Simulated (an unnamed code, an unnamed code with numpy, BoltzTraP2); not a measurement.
# MgTe: electron mobility, acoustic against temperature, fitted and tested on a withheld row

System: MgTe, 1 Mg and 1 Te in the cell, space group Fm-3m. Cell as run: a = 4.134, b = 4.134, c = 4.134 Å, angles 60.0, 60.0, 60.0°, 2 atoms. From the study “What limits the mobility in MgTe”.

Method: DFT LDA, scalar-relativistic, plane waves, PAW (unnamed code). Settings shared by all rows: cutoff 420 eV. The relaxation-time mobilities include in-scattering, computed again from the inputs after a first pass without it. The continuum model cannot tell whether a carrier traps itself on a few atoms, as holes do in many halides and oxides. Two models stand side by side: the polaron model dresses the carrier and counts polar modes alone, while the relaxation-time model keeps the bare mass and adds acoustic and impurity scattering, so their mobilities need not agree. Hellwarth's formula also reads low where kT is well under the phonon energy, by about 3kT/2ħω. These are closed-form models on parabolic, isotropic bands, good for trends.

Models at n = N_ionised = 1e16 cm^-3; no intervalley or optical deformation scattering.

The table, with one value held back:

| temperature (K) | electron mobility, acoustic (cm²/Vs) |
| --- | --- |
| 100 | 88100 |
| 150 | 48000 |
| 200 | 31200 |
| 300 | 17000 |
| 400 | ? |
| 500 | 7890 |
| 700 | 4760 |

Q: Fit the rows given and predict the electron mobility, acoustic at temperature = 400 K.

**Law.** Phonon-limited mobilities often follow a power of the temperature over a limited range, a straight line of ln μ against ln T. Only rows from 200 K up are used. In symbols, ln μ = c0 + c1 ln T, with electron mobility, acoustic in cm²/Vs.

**Fit.** Least squares on 4 rows: the means are 5.94195 for ln T and 9.38265 for ln μ; the sums about the means are Sxx = 0.916402 and Sxy = -1.37556. So c1 = Sxy/Sxx = -1.501 and c0 = 9.38265 − c1 × 5.94195 = 18.302.

```
temperature (K)    ln T     ln μ  computed      fit  computed − fit
            200  5.2983  10.3482     31200  31233.7           -33.7
            300  5.7038   9.7410     17000  16993.7             6.3
            500  6.2146   8.9734      7890   7894.2            -4.2
            700  6.5511   8.4680      4760   4763.8            -3.8
```

The exponent is c1 = -1.5, so μ goes as T^-1.5 over this range. This recovers the T^(−3/2) law that the deformation-potential formula has built in.

**Prediction.** At temperature = 400 K, ln T = 5.9915, the fit gives ln μ = 9.3088, so the law predicts 11034.2 cm²/Vs. The computed value is 11000 cm²/Vs, 34.2 below the prediction (0.3 % of it). The row lies between fitted rows, so this is an interpolation.

Wall times in the study that this comes from, which may hold more runs than are used here (LDA, MgTe, 2 atoms), all on 2 threads of Intel Xeon Platinum 8375C at 2.90GHz (Ice Lake), shared host:

| program | run | k-mesh | cutoff | dense mesh | runs | wall time |
| --- | --- | --- | --- | --- | --- | --- |
| unnamed code | SCF | 6×6×6 | 420 eV | – | 1 | 0.55 s |
| unnamed code | cell relaxation | 10×10×10 | 420 eV | – | 2 | 2 to 4.8 s each |
| unnamed code | SCF, dense-mesh levels and bands, from a saved state | 10×10×10 | 420 eV | 20×20×20 | 1 | 3.7 s |
| unnamed code | SCF and states at listed k-points, from a saved state | 10×10×10 | 420 eV | – | 3 | 1.2 to 2.1 s each |
| BoltzTraP2 | BoltzTraP2 interpolation and integration | – | – | 20×20×20 | 1 | 6.5 s |
| unnamed code | SCF and states at listed k-points | 8×8×8 | 420 eV | – | 6 | 1 to 1.7 s each |
| unnamed code | SCF | 8×8×8 | 420 eV | – | 1 | 1.2 s |
| unnamed code | DFPT phonons | 10×10×10 | 420 eV | – | 1 | 32 s |

[Launcher and loader lines and one remark on files are left out of these logs.]

[Logs are printed without paths, hosts, clocks, repeated set-up lines and the standing remarks that a program may print on its own settings, such as how far it seeks lower states.]

[Hosts, paths, dates, database ids (printed as entryN), source tags and the programs' standing remarks are cut or masked in the printed files.]
